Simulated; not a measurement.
## Phonons of Sn (Fd-3m, 2 atoms in the cell) against volume

Wanted: Grüneisen parameters and pressure coefficients of the modes of Sn (Fd-3m, 2 atoms in the cell).

Main program and level: unnamed code; DFT PBEsol, scalar-relativistic, plane waves, PAW; PAW set soft_1.

**Measured values to reproduce.**

For Sn, alpha-Sn, diamond structure (bulk alpha-Sn, literature value), “Elemental topological Dirac semimetal: alpha-Sn on InSb(111)” (2017, arxiv:1703.07488) quotes earlier work: lattice constant a (cubic lattice constant of unstrained bulk) 6.4892 Å [Cited literature experimental value used as calculation input; measurement temperature …].

The database entry behind the starting cell differs from later determinations by our own check (about 0.3 % short, nanocrystals), so it need not match the best structure at ambient conditions.

### Step 1. Set-up

Symmetry: Fd-3m, No. 227, cubic system. Conventional cell: a = 6.467 Å, b = 6.467 Å, c = 6.467 Å, α = 90.00°, β = 90.00°, γ = 90.00°. Nearest to Sn lie 4 Sn at 2.80 Å.

Coordinates:

```cif
data_structure
_symmetry_space_group_name_H-M 'Fd-3m:1'
_symmetry_Int_Tables_number 227
_cell_length_a 6.4667
_cell_length_b 6.4667
_cell_length_c 6.4667
_cell_angle_alpha 90.000
_cell_angle_beta 90.000
_cell_angle_gamma 90.000
_cell_volume 270.42
loop_
_atom_site_label
_atom_site_type_symbol
_atom_site_symmetry_multiplicity
_atom_site_Wyckoff_symbol
_atom_site_fract_x
_atom_site_fract_y
_atom_site_fract_z
_atom_site_occupancy
Sn1 Sn 8 a 0.50000 0.00000 0.50000 1
```

### Step 2. Bringing the structure to rest

Harmonic phonons are second derivatives at a point where the forces vanish, and they are wanted at zero stress, so atoms and cell are relaxed first.

input.yaml

```yaml
crystal:
  lattice:
    - [0.0, 3.2333428, 3.2333428]
    - [3.2333428, 0.0, 3.2333428]
    - [3.2333428, 3.2333428, 0.0]
  atoms:
    - { symbol: Sn, position: [0.5, 0.5, 0.5] }
    - { symbol: Sn, position: [0.75, 0.75, 0.75] }
kpoints:
  mp_grid: { grid: [12, 12, 12] }
hamiltonian:
  xc: pbesol
  pseudopotentials: { kind: paw, paw: { folder: soft_1 }, xc_functional: pbe }
scf:
  occupations: { method: gaussian, width: 0.1 }
output:
  forces: true
  stress: true
  eigenvalues: true
relax:
  adjacent_minimum: "off"
  f_tol: 0.005
  max_steps: 80
  cell: { stress_tol: 0.05 }
```

Started as:

```sh
$ dft run input.yaml --threads 4 --pin off --max-ram 10240MiB --backend cpu --events-out ev --progress --plain --runs-dir out
```

Numbers of over 12 decimals in the logs are rounded to 6 here.

The log of the run:

```text
Engine: dft, aarch64-unknown-linux-gnu
Pseudopotentials: kind: paw
Pseudopotential: Sn, paw, valence charge 14, recommended cutoff 420 eV (normal), soft_1/Sn.paw
Functional definition: PBEsol
  exchange = pbesol_x
  correlation = pbesol_c
Crystal: 2 atoms, lattice volume = 67.606 Å³
Basis set: ecut = 420 eV, 1363 PW (Γ), exchange–correlation on 64×64×64 points (8 copies of the dense FFT grid, shifted against one another)
Bands: 18, of which v1, the nominal top of the filled ones, is band 14 counted from 1 (13 counted from 0)
Symmetry: 48 space group operations
Space group: Fd-3m (ITA 227), of the structure as read, at distance tolerance 4.1e-5 Å
k-points: 72 of 1728
Non-local potential: Sn, projectors of the file, l = 0: 2, l = 1: 2, l = 2: 2, l = 3: 1
PAW form: soft (Blöchl's): semilocal exchange-correlation on the pseudo side does not see the compensation charge
PAW frozen core: Sn, regenerated for the run's functional, and the local potential with it (the file was generated under x = pbe(κ = 0.804, μ = 0.219515), c = pbe(β = 0.066725))
PAW one-centre angular grid: Sn, 590 points (default); XC on 64 Gauss nodes
Initial density: superposition of atomic densities (chi_scale 0.1, normalization cell)
Initial wavefunctions: pseudopotential atomic-orbital guess
Functional: x = pbesol(κ = 0.804, μ = 0.123457), c = pbesol(β = 0.046)
SCF iter   1: F=—  HF=-11899.708604 eV  |F-HF|=—  |Δ(HF+E_count)|=         —  Δρ=2.22e-2  dr2=3.48e-1  ethr=3.10e-3  ⟨swp⟩=5.9  Hψ=7221  notcnv=0
preconditioner: auto → Kerker (q_TF=auto, 2.356 Å⁻¹)  [metal: Δε(μ)=0.090 eV  Ē_g=19.994 eV  σ=0.100 eV  W_gap=0.41  n_scr=14 (ndim 8)  ℏωp=23.9 eV  f_vac=0.003  D(μ)=0.16/eV (n_scr^D=0)]
SCF iter   2: F=—  HF=-11899.666668 eV  |F-HF|=—  |Δ(HF+E_count)|=   4.19e-2  Δρ=1.45e-2  dr2=1.67e-1  ethr=1.24e-3  ⟨swp⟩=2.0  Hψ=2087  notcnv=0
SCF iter   3: F=—  HF=-11899.633944 eV  |F-HF|=—  |Δ(HF+E_count)|=   3.27e-2  Δρ=2.69e-3  dr2=1.35e-2  ethr=5.95e-4  ⟨swp⟩=2.0  Hψ=1540  notcnv=0
SCF iter   4: F=—  HF=-11899.634484 eV  |F-HF|=—  |Δ(HF+E_count)|=   5.41e-4  Δρ=1.47e-3  dr2=2.79e-3  ethr=4.82e-5  ⟨swp⟩=2.0  Hψ=1545  notcnv=0
SCF iter   5: F=—  HF=-11899.635603 eV  |F-HF|=—  |Δ(HF+E_count)|=   1.12e-3  Δρ=2.94e-4  dr2=7.64e-5  ethr=9.97e-6  ⟨swp⟩=2.0  Hψ=1599  notcnv=0
SCF iter   6: F=—  HF=-11899.635682 eV  |F-HF|=—  |Δ(HF+E_count)|=   7.89e-5  Δρ=5.54e-5  dr2=1.40e-6  ethr=2.73e-7  ⟨swp⟩=2.3  Hψ=1799  notcnv=0
SCF iter   7: F=-11899.635688 eV  HF=-11899.635688 eV  |F-HF|=1.17e-7  |Δ(HF+E_count)|=   6.22e-6  Δρ=9.00e-6  dr2=3.43e-8  ethr=3.57e-10  ⟨swp⟩=6.0  Hψ=7035  notcnv=0
SCF 1 converged in 7 iterations: F = -11899.635688 eV  dr2 = 3.43e-8
  greatest PAW one-centre occupation: 0.991 electrons in one spin orbital (limit 2), on the Sn atom at site 1 (counted from 0), in its partial waves of l = 2
relax step   1: F+E_penalty+E_count = -11899.63568830 eV  Δ(F+E_penalty+E_count) = +0.000e0 eV  max|allowed force component| = 1.388e-17 eV/Å  Δτ_max = 0.0000 Å  P = +1.533 GPa  Ω = 67.606 Å³  (7 SCF iters, dr2 threshold 1.00e-7 eV, accepted)
Crystal: 2 atoms, lattice volume = 71.346 Å³
Basis set: ecut = 420 eV, 1411 PW (Γ), exchange–correlation on 64×64×64 points (8 copies of the dense FFT grid, shifted against one another)
Initial density: handed on by an earlier stage of this run
Initial wavefunctions: those handed on with the density
iter 1 solved again at ethr=7.34e-6 eV; its pass at ethr=3.10e-3 eV (dr2=2.05e-3 eV) is discarded
SCF iter   1: F=—  HF=-11899.642731 eV  |F-HF|=—  |Δ(HF+E_count)|=         —  Δρ=1.56e-3  dr2=2.12e-3  ethr=7.34e-6  ⟨swp⟩=2.9  Hψ=9207  notcnv=0
preconditioner: auto → Kerker (q_TF=auto, 2.334 Å⁻¹)  [metal: Δε(μ)=0.071 eV  Ē_g=19.933 eV  σ=0.100 eV  W_gap=0.37  n_scr=14 (ndim 8)  ℏωp=23.3 eV  f_vac=0.108  D(μ)=0.26/eV (n_scr^D=0)]
SCF iter   2: F=—  HF=-11899.642773 eV  |F-HF|=—  |Δ(HF+E_count)|=   4.18e-5  Δρ=1.05e-3  dr2=1.14e-3  ethr=7.34e-6  ⟨swp⟩=1.0  Hψ=1296  notcnv=0
SCF iter   3: F=—  HF=-11899.642865 eV  |F-HF|=—  |Δ(HF+E_count)|=   9.17e-5  Δρ=2.61e-4  dr2=1.24e-4  ethr=4.08e-6  ⟨swp⟩=1.0  Hψ=1296  notcnv=0
SCF iter   4: F=—  HF=-11899.642927 eV  |F-HF|=—  |Δ(HF+E_count)|=   6.26e-5  Δρ=1.40e-4  dr2=2.82e-5  ethr=4.43e-7  ⟨swp⟩=2.8  Hψ=2184  notcnv=0
SCF iter   5: F=—  HF=-11899.642946 eV  |F-HF|=—  |Δ(HF+E_count)|=   1.89e-5  Δρ=1.83e-5  dr2=3.04e-7  ethr=1.01e-7  ⟨swp⟩=2.9  Hψ=2257  notcnv=0
SCF iter   6: F=-11899.642947 eV  HF=-11899.642947 eV  |F-HF|=2.38e-8  |Δ(HF+E_count)|=   8.62e-7  Δρ=3.50e-6  dr2=7.35e-9  ethr=7.14e-10  ⟨swp⟩=7.5  Hψ=6291  notcnv=0
SCF 2 converged in 6 iterations: F = -11899.642947 eV  dr2 = 7.35e-9
relax step   2: F+E_penalty+E_count = -11899.64294716 eV  Δ(F+E_penalty+E_count) = -7.259e-3 eV  max|allowed force component| = 3.487e-17 eV/Å  Δτ_max = 0.0000 Å  P = -0.777 GPa  Ω = 71.346 Å³  energy of the carried Pulay correction = -1.593e-4 eV  (6 SCF iters, dr2 threshold 2.00e-7 eV, accepted)
Crystal: 2 atoms, lattice volume = 70.042 Å³
iter 1 solved again at ethr=8.37e-7 eV; its pass at ethr=3.10e-3 eV (dr2=2.34e-4 eV) is discarded
SCF iter   1: F=—  HF=-11899.646418 eV  |F-HF|=—  |Δ(HF+E_count)|=         —  Δρ=5.28e-4  dr2=2.38e-4  ethr=8.37e-7  ⟨swp⟩=2.4  Hψ=8235  notcnv=0
preconditioner: auto → none  [insulator: Δε(μ)=0.112 eV  Ē_g=19.988 eV  σ=0.100 eV  W_gap=0.54  n_scr=14 (ndim 8)  ℏωp=23.5 eV  f_vac=0.084  D(μ)=0.25/eV (n_scr^D=0)  ε∞_Penn≈2.4]
SCF iter   2: F=—  HF=-11899.646419 eV  |F-HF|=—  |Δ(HF+E_count)|=   1.60e-6  Δρ=2.48e-4  dr2=4.83e-5  ethr=8.37e-7  ⟨swp⟩=1.0  Hψ=1296  notcnv=0
SCF iter   3: F=—  HF=-11899.646430 eV  |F-HF|=—  |Δ(HF+E_count)|=   1.09e-5  Δρ=2.28e-5  dr2=3.08e-7  ethr=1.73e-7  ⟨swp⟩=2.0  Hψ=1584  notcnv=0
SCF iter   4: F=-11899.646430 eV  HF=-11899.646430 eV  |F-HF|=9.39e-9  |Δ(HF+E_count)|=   1.76e-7  Δρ=8.28e-6  dr2=4.02e-8  ethr=7.14e-10  ⟨swp⟩=6.9  Hψ=6336  notcnv=0
SCF 3 converged in 4 iterations: F = -11899.646430 eV  dr2 = 4.02e-8
relax step   3: F+E_penalty+E_count = -11899.64643026 eV  Δ(F+E_penalty+E_count) = -3.483e-3 eV  max|allowed force component| = 1.409e-17 eV/Å  Δτ_max = 0.0000 Å  P = -0.052 GPa  Ω = 70.042 Å³  energy of the carried Pulay correction = -1.047e-4 eV  (4 SCF iters, dr2 threshold 2.00e-7 eV, accepted)
[...]
relax step   4: F+E_penalty+E_count = -11899.64644876 eV  Δ(F+E_penalty+E_count) = -1.850e-5 eV  max|allowed force component| = 1.952e-17 eV/Å  Δτ_max = 0.0000 Å  P = +0.002 GPa  Ω = 69.950 Å³  energy of the carried Pulay correction = -1.009e-4 eV  (3 SCF iters, dr2 threshold 6.83e-9 eV, accepted)
Initial wavefunctions: pseudopotential atomic-orbital guess (no wavefunctions were taken with the density)
iter 1 solved again at ethr=2.27e-7 eV; its pass at ethr=3.10e-3 eV (dr2=6.35e-5 eV) is discarded
SCF iter   1: F=—  HF=-11899.646534 eV  |F-HF|=—  |Δ(HF+E_count)|=         —  Δρ=4.62e-5  dr2=6.69e-8  ethr=2.27e-7  ⟨swp⟩=4.0  Hψ=11103  notcnv=0
SCF iter   2: F=—  HF=-11899.646550 eV  |F-HF|=—  |Δ(HF+E_count)|=   1.57e-5  Δρ=2.28e-5  dr2=1.53e-8  ethr=2.39e-10  ⟨swp⟩=2.0  Hψ=2295  notcnv=0
SCF iter   3: F=—  HF=-11899.646554 eV  |F-HF|=—  |Δ(HF+E_count)|=   3.95e-6  Δρ=4.10e-6  dr2=5.06e-10  ethr=5.46e-11  ⟨swp⟩=2.3  Hψ=1569  notcnv=0
SCF iter   4: F=-11899.646554 eV  HF=-11899.646554 eV  |F-HF|=4.09e-10  |Δ(HF+E_count)|=   1.29e-7  Δρ=2.93e-7  dr2=1.05e-11  ethr=1.00e-12  ⟨swp⟩=5.4  Hψ=6899  notcnv=0
SCF 5 converged in 4 iterations: F = -11899.646554 eV  dr2 = 1.05e-11
relax step   5: F+E_penalty+E_count = -11899.64655419 eV  Δ(F+E_penalty+E_count) = -1.054e-4 eV  max|allowed force component| = 3.339e-17 eV/Å  Δτ_max = 0.0000 Å  P = +0.002 GPa  Ω = 69.950 Å³  stress off target by 2.29e-3 GPa  SCF on the basis re-selected at this cell (its energy is not comparable with the rows above)  (4 SCF iters)
basis re-selected at this cell: Δ(F+E_penalty+E_count) = -1.054e-4 eV, ΔP = +0.000 GPa vs the last step (what re-selecting the basis moved, of the pressure what is left beyond the Pulay correction that the steps carried, after the strain that the cell walked since its last selection, with what the two solves' SCF thresholds leave and, on support functions, any second-order correction that the steps lacked; it is no m [...]
SCF converged after 4 iterations
Free energy (F): -11899.646554 eV
Harris-Foulkes:  -11899.646554 eV  (|F-HF|=4.09e-10)
Internal energy: -11899.645310 eV  (E = F + TS)
E sigma→0 (E₀):  -11899.645932 eV
Entropy (-TS):   -0.001244 eV (-0.622 meV/atom)
Fermi energy:    7.414300 eV
--- Per-component energies (eV) ---
  E_band       = -256.825775
  E_kinetic    = 336.748439
  E_local      = -2650.997809  (includes V_loc(G=0)·N_el)
  E_nonlocal   = 293.806630
  E_hartree    = 1286.219532
  E_xc         = -248.908417
  E_vxc        = -160.233593  (∫ρ·V_xc dr)
  E_paw        = -8592.620807  (= ΣΔE_a)
  E_vpaw       = -648.589009  (= ΣTr[D̂ρ^β])
  E_aug_tail   = 0.000579  (compensation charges beyond the density's cutoff)
  E_ewald      = -2324.463136
  E_core_change = 0.569679  (= ΣΔE_core)
  E_smearing   = -0.001244  (= −TS)
  E_closure    = 0.000000  (closes the sum)
  Σ components = -11899.646554   (vs F -11899.646554, Δ=0.00e0)
--- Forces (eV/Å), atoms counted from 1 ---
  atom   1  Sn    -0.00000000    -0.00000000    -0.00000000
  atom   2  Sn     0.00000000    -0.00000000     0.00000000
  max |Σ_I F_I| component: 4.63e-17 eV/Å
--- Stress (GPa, compression-positive) ---
        0.002285       0.000000      -0.000000
       -0.000000       0.002285       0.000000
        0.000000       0.000000       0.002285
  P = ⅓ Tr σ = 0.0023 GPa (0.023 kbar)
--- Band table (eV; the first three rows and the last of 72) ---
  k-point 0: bands = [... 10 lower, -3.0429, 6.5756, 7.5195, 7.5195, 7.5195, 9.5780, 9.5780, 9.5780]
  k-point 1: bands = [... 10 lower, -2.9771, 5.7844, 7.3828, 7.3828, 7.8717, 9.7540, 9.7540, 9.8450]
  k-point 2: bands = [... 10 lower, -2.7824, 4.5799, 7.0900, 7.0900, 7.8920, 10.1284, 10.1284, 10.6808]
  k-point 71: bands = [... 10 lower, 0.0332, 0.0332, 4.4687, 4.4687, 10.7570, 10.7570, 11.4022, 11.4022]
--- Relaxed structure (4 steps of the walk, 4 accepted, 1 SCFs on fresh bases) ---
  F+E_penalty+E_count = -11899.64655419 eV   max|allowed force component| = 3.339e-17 eV/Å   (the final SCF, on the basis selected at the relaxed cell)
  cell:  # Å, volume = 69.9500 Å³
    - [0, 3.270287, 3.270287]
    - [3.270287, 0, 3.270287]
    - [3.270287, 3.270287, 0]
  atoms:
    - { symbol: Sn, position: [0.5, 0.5, 0.5] }
    - { symbol: Sn, position: [0.750000, 0.750000, 0.750000] }
```

Wall time 6 s (4 threads of Arm Neoverse V2, shared host); peak memory 0.4 GiB.

Step by step:

```tsv
step	energy less that of the first step (eV)	largest force component (eV/Å)	pressure (GPa)	volume (Å³)
1	0.0000	0.0000	1.53	67.61
2	-0.0073	0.0000	-0.78	71.35
3	-0.0107	0.0000	-0.05	70.04
4	-0.0108	0.0000	0.00	69.95
5*	-0.0109	0.0000	0.00	69.95
```

Relaxation steps marked * repeat the geometry before them on a plane-wave basis chosen anew for their cell, so energy and pressure can jump there.

The run keeps the 48 symmetry operations that it works with, so distortions that break them were not tested.

```tsv
conventional cell, symmetrised	before	after	change
a (Å)	6.467	6.541	+1.1 %
b (Å)	6.467	6.541	+1.1 %
c (Å)	6.467	6.541	+1.1 %
volume (Å³/atom)	33.80	34.97	+3.5 %
```

Final coordinates:

```
Sn
1.0
     0.00000    3.27029    3.27029
     3.27029    0.00000    3.27029
     3.27029    3.27029    0.00000
Sn
2
Cartesian
  3.2703 3.2703 3.2703
  4.9054 4.9054 4.9054
```

Numbers from this step:

- pressure: 0.002285 GPa
- volume per atom: 34.97 Å³
- gap on the k-mesh: 0 eV

In this step the volume went from 33.80 to 34.97 Å³/atom.

### Step 3. Tight relaxation

At this level the gap closes at Γ, and partly filled states there would soften the modes. So, after a tight relaxation on a Γ-centred mesh that is not shown, the volume is relaxed again on 12×12×12 points shifted off Γ, the mesh of all runs that follow.

input.yaml, the sections that differ from step 2:

```yaml
crystal:
  lattice:
    - [0.0, 3.2702872876, 3.2702872876]
    - [3.2702872876, 0.0, 3.2702872876]
    - [3.2702872876, 3.2702872876, 0.0]
  atoms:
    - { symbol: Sn, position: [0.5, 0.5, 0.5] }
    - { symbol: Sn, position: [0.75, 0.75, 0.75] }
kpoints:
  mp_grid: { grid: [12, 12, 12], shift: [0.5, 0.5, 0.5] }
scf:
  occupations: { method: gaussian, width: 0.015 }
relax:
  adjacent_minimum: "off"
  f_tol: 0.001
  max_steps: 60
  cell: { stress_tol: 0.01, fix: [shape] }
# hamiltonian, output: as in step 2
```

The log of the run:

```text
[...]
k-point 181: bands = [... 10 lower, -1.4051, 1.2083, 5.6985, 6.2694, 7.9788, 10.5326, 10.8371, 13.2647]
--- Relaxed structure (3 steps of the walk, 2 accepted, 1 SCFs on fresh bases) ---
[...]
cell:  # Å, volume = 69.9102 Å³
    - [0, 3.269667, 3.269667]
    - [3.269667, 0, 3.269667]
    - [3.269667, 3.269667, 0]
  atoms:
    - { symbol: Sn, position: [0.499938, 0.499938, 0.499938] }
    - { symbol: Sn, position: [0.750062, 0.750062, 0.750062] }
[key lines of the parts left out:]
SCF converged after 4 iterations
Free energy (F): -11899.646822 eV
Fermi energy:    7.457786 eV
P = ⅓ Tr σ = -0.0020 GPa (-0.020 kbar)
```

Elapsed: 13 s, on 4 threads; peak memory 0.49 GiB; 49 s of CPU time.

Little changed from the start: no atom moved by 0.005 Å and no cell edge by 0.1 %.

Numbers from this step:

```
pressure        : -0.001970 GPa
volume per atom : 34.96 Å³
```

The largest force component left is 0.13 meV/Å and the pressure is -0.002 GPa, within the tolerances set. The cell now holds 34.96 Å³/atom.

### Step 4. Modes at rest

Phonons follow from the second derivative of the energy, found here by linear response.

The modes at rest are the reference of the series.

input.yaml, the sections that differ from step 3:

```yaml
crystal:
  lattice:
    - [0.0, 3.2696672042, 3.2696672042]
    - [3.2696672042, 0.0, 3.2696672042]
    - [3.2696672042, 3.2696672042, 0.0]
  atoms:
    - { symbol: Sn, position: [0.4999382461, 0.4999382461, 0.4999382461] }
    - { symbol: Sn, position: [0.7500617539, 0.7500617539, 0.7500617539] }
output:
  eigenvalues: true
phonons:
  method: dfpt
# kpoints, hamiltonian, scf: as in step 3
# relax: removed
```

The log of the run:

```text
[...]
Crystal: 2 atoms, lattice volume = 69.910 Å³
Basis set: ecut = 420 eV, 1363 PW (Γ), exchange–correlation on 64×64×64 points (8 copies of the dense FFT grid, shifted against one another)
Bands: 18, of which v1, the nominal top of the filled ones, is band 14 counted from 1 (13 counted from 0)
Symmetry: 12 space group operations
k-points: 468 of 1728 (irreducible under 2 space group operations, time reversal used)
[...]
SCF iter   1: F=—  HF=-11899.716165 eV  |F-HF|=—  |Δ(HF+E_count)|=         —  Δρ=2.13e-2  dr2=3.33e-1  ethr=3.10e-3  ⟨swp⟩=6.0  Hψ=46858  notcnv=0
[...]
SCF iter   9: F=-11899.646822 eV  HF=-11899.646822 eV  |F-HF|=1.82e-12  |Δ(HF+E_count)|=  3.64e-12  Δρ=2.90e-8  dr2=6.33e-13  ethr=1.00e-12  ⟨swp⟩=6.8  Hψ=38671  notcnv=0
SCF 1 converged in 9 iterations: F = -11899.646822 eV  dr2 = 6.33e-13
[...]
DFPT response loops at Γ: preconditioner auto → Kerker (q_TF=auto, 2.342 Å⁻¹) (partly filled bands, converged f_vac=0.086); β = 1.00, the filter's whole step (`scf.mixing.beta` (0.50) is not read by the response loops under this deck's `scf.mixing.preconditioner`; to damp them name `kerker` or `kerker_dos`, under which they read `scf.mixing.beta`, and type it under 1.00, their step now; both keys bind the ground state too); Broyden in place of MSR1
SCF converged after 9 iterations
Free energy (F): -11899.646822 eV
[...]
Internal energy: -11899.646821 eV  (E = F + TS)
E sigma→0 (E₀):  -11899.646822 eV
Entropy (-TS):   -0.000001 eV (-0.000 meV/atom)
Fermi energy:    7.457786 eV
[...]
--- Band table (eV; the first three rows and the last of 468) ---
  k-point 0: bands = [... 10 lower, -3.0223, 6.3220, 7.4883, 7.4883, 7.6890, 9.6349, 9.6349, 9.6433]
  k-point 1: bands = [... 10 lower, -2.9346, 5.5140, 7.1079, 7.4209, 8.0629, 9.7297, 9.7809, 10.1763]
  k-point 2: bands = [... 10 lower, -2.7191, 4.3523, 6.7372, 7.1540, 8.0597, 10.0666, 10.2504, 10.9780]
  k-point 467: bands = [... 10 lower, -1.4480, 1.2099, 6.1399, 6.3195, 7.5666, 10.5873, 10.7103, 13.0636]
--- Phonons (Γ-DFPT): 1 representative perturbation + reference, on 468 of 1728 k-points (Σ response iterations 3) ---
  k mesh reduced under 2 symmetry operations, with k and −k counted as one. Each operation leaves every solved perturbation unchanged. A smaller set is not used because it would not reduce the number of displacements times k-points to solve
  ASR residual: 2.799e-5 → 0.000e0 eV/Å²; symmetrization residual: 1.471e-12 eV/Å²
  ASR residual per site (eV/Å²): 2.80e-5 2.80e-5
  Γ frequencies (cm⁻¹): 0.00 0.00 0.00 187.75 187.75 187.87
  non-analytic LO–TO correction: not included (Born effective charges unavailable; polar crystals: no LO–TO splitting at Γ)
```

Wall time 28 s (4 threads); peak memory 1.7 GiB.

Reading the cycles: dr2 is the Hartree energy of the density residual (eV), the measure of convergence; HF is the Harris–Foulkes estimate of the energy, which meets the free energy F at convergence.

This step gave:

```
sum-rule residual before enforcement                    : 2.80e-5 eV/Å²
highest optical mode at the zone centre (no LO-TO term) : 187.9 cm⁻¹
lowest optical zone-centre mode                         : 187.8 cm⁻¹
```

Patterns of degenerate modes are one choice out of their space. Modes at Γ:

```tsv
mode	frequency (cm⁻¹)
1	0.0
2	0.0
3	0.0
4	187.8
5	187.8
6	187.9
```

Displacements in mode 4 (187.8 cm⁻¹), the largest set to 1:
```
Sn1  0.00  1.00 -1.00
Sn2  0.00 -1.00  1.00
```

Displacements in mode 6 (187.9 cm⁻¹), the largest set to 1:
```
Sn1  1.00  1.00  1.00
Sn2 -1.00 -1.00 -1.00
```

Before it was imposed, the acoustic sum rule was missed by 2.8e-5 eV/Å². Small misses are needed for a sound result but don't prove that mesh and cutoff are converged. The lowest optical mode is real, 188 cm⁻¹.

(Continued in part 2 of 2.)

[Logs are printed without paths, hosts, clocks, repeated set-up lines and the standing remarks that a program may print on its own settings, such as how far it seeks lower states.]

[Hosts, paths, dates, database ids (printed as entryN), source tags and the programs' standing remarks are cut or masked in the printed files.]
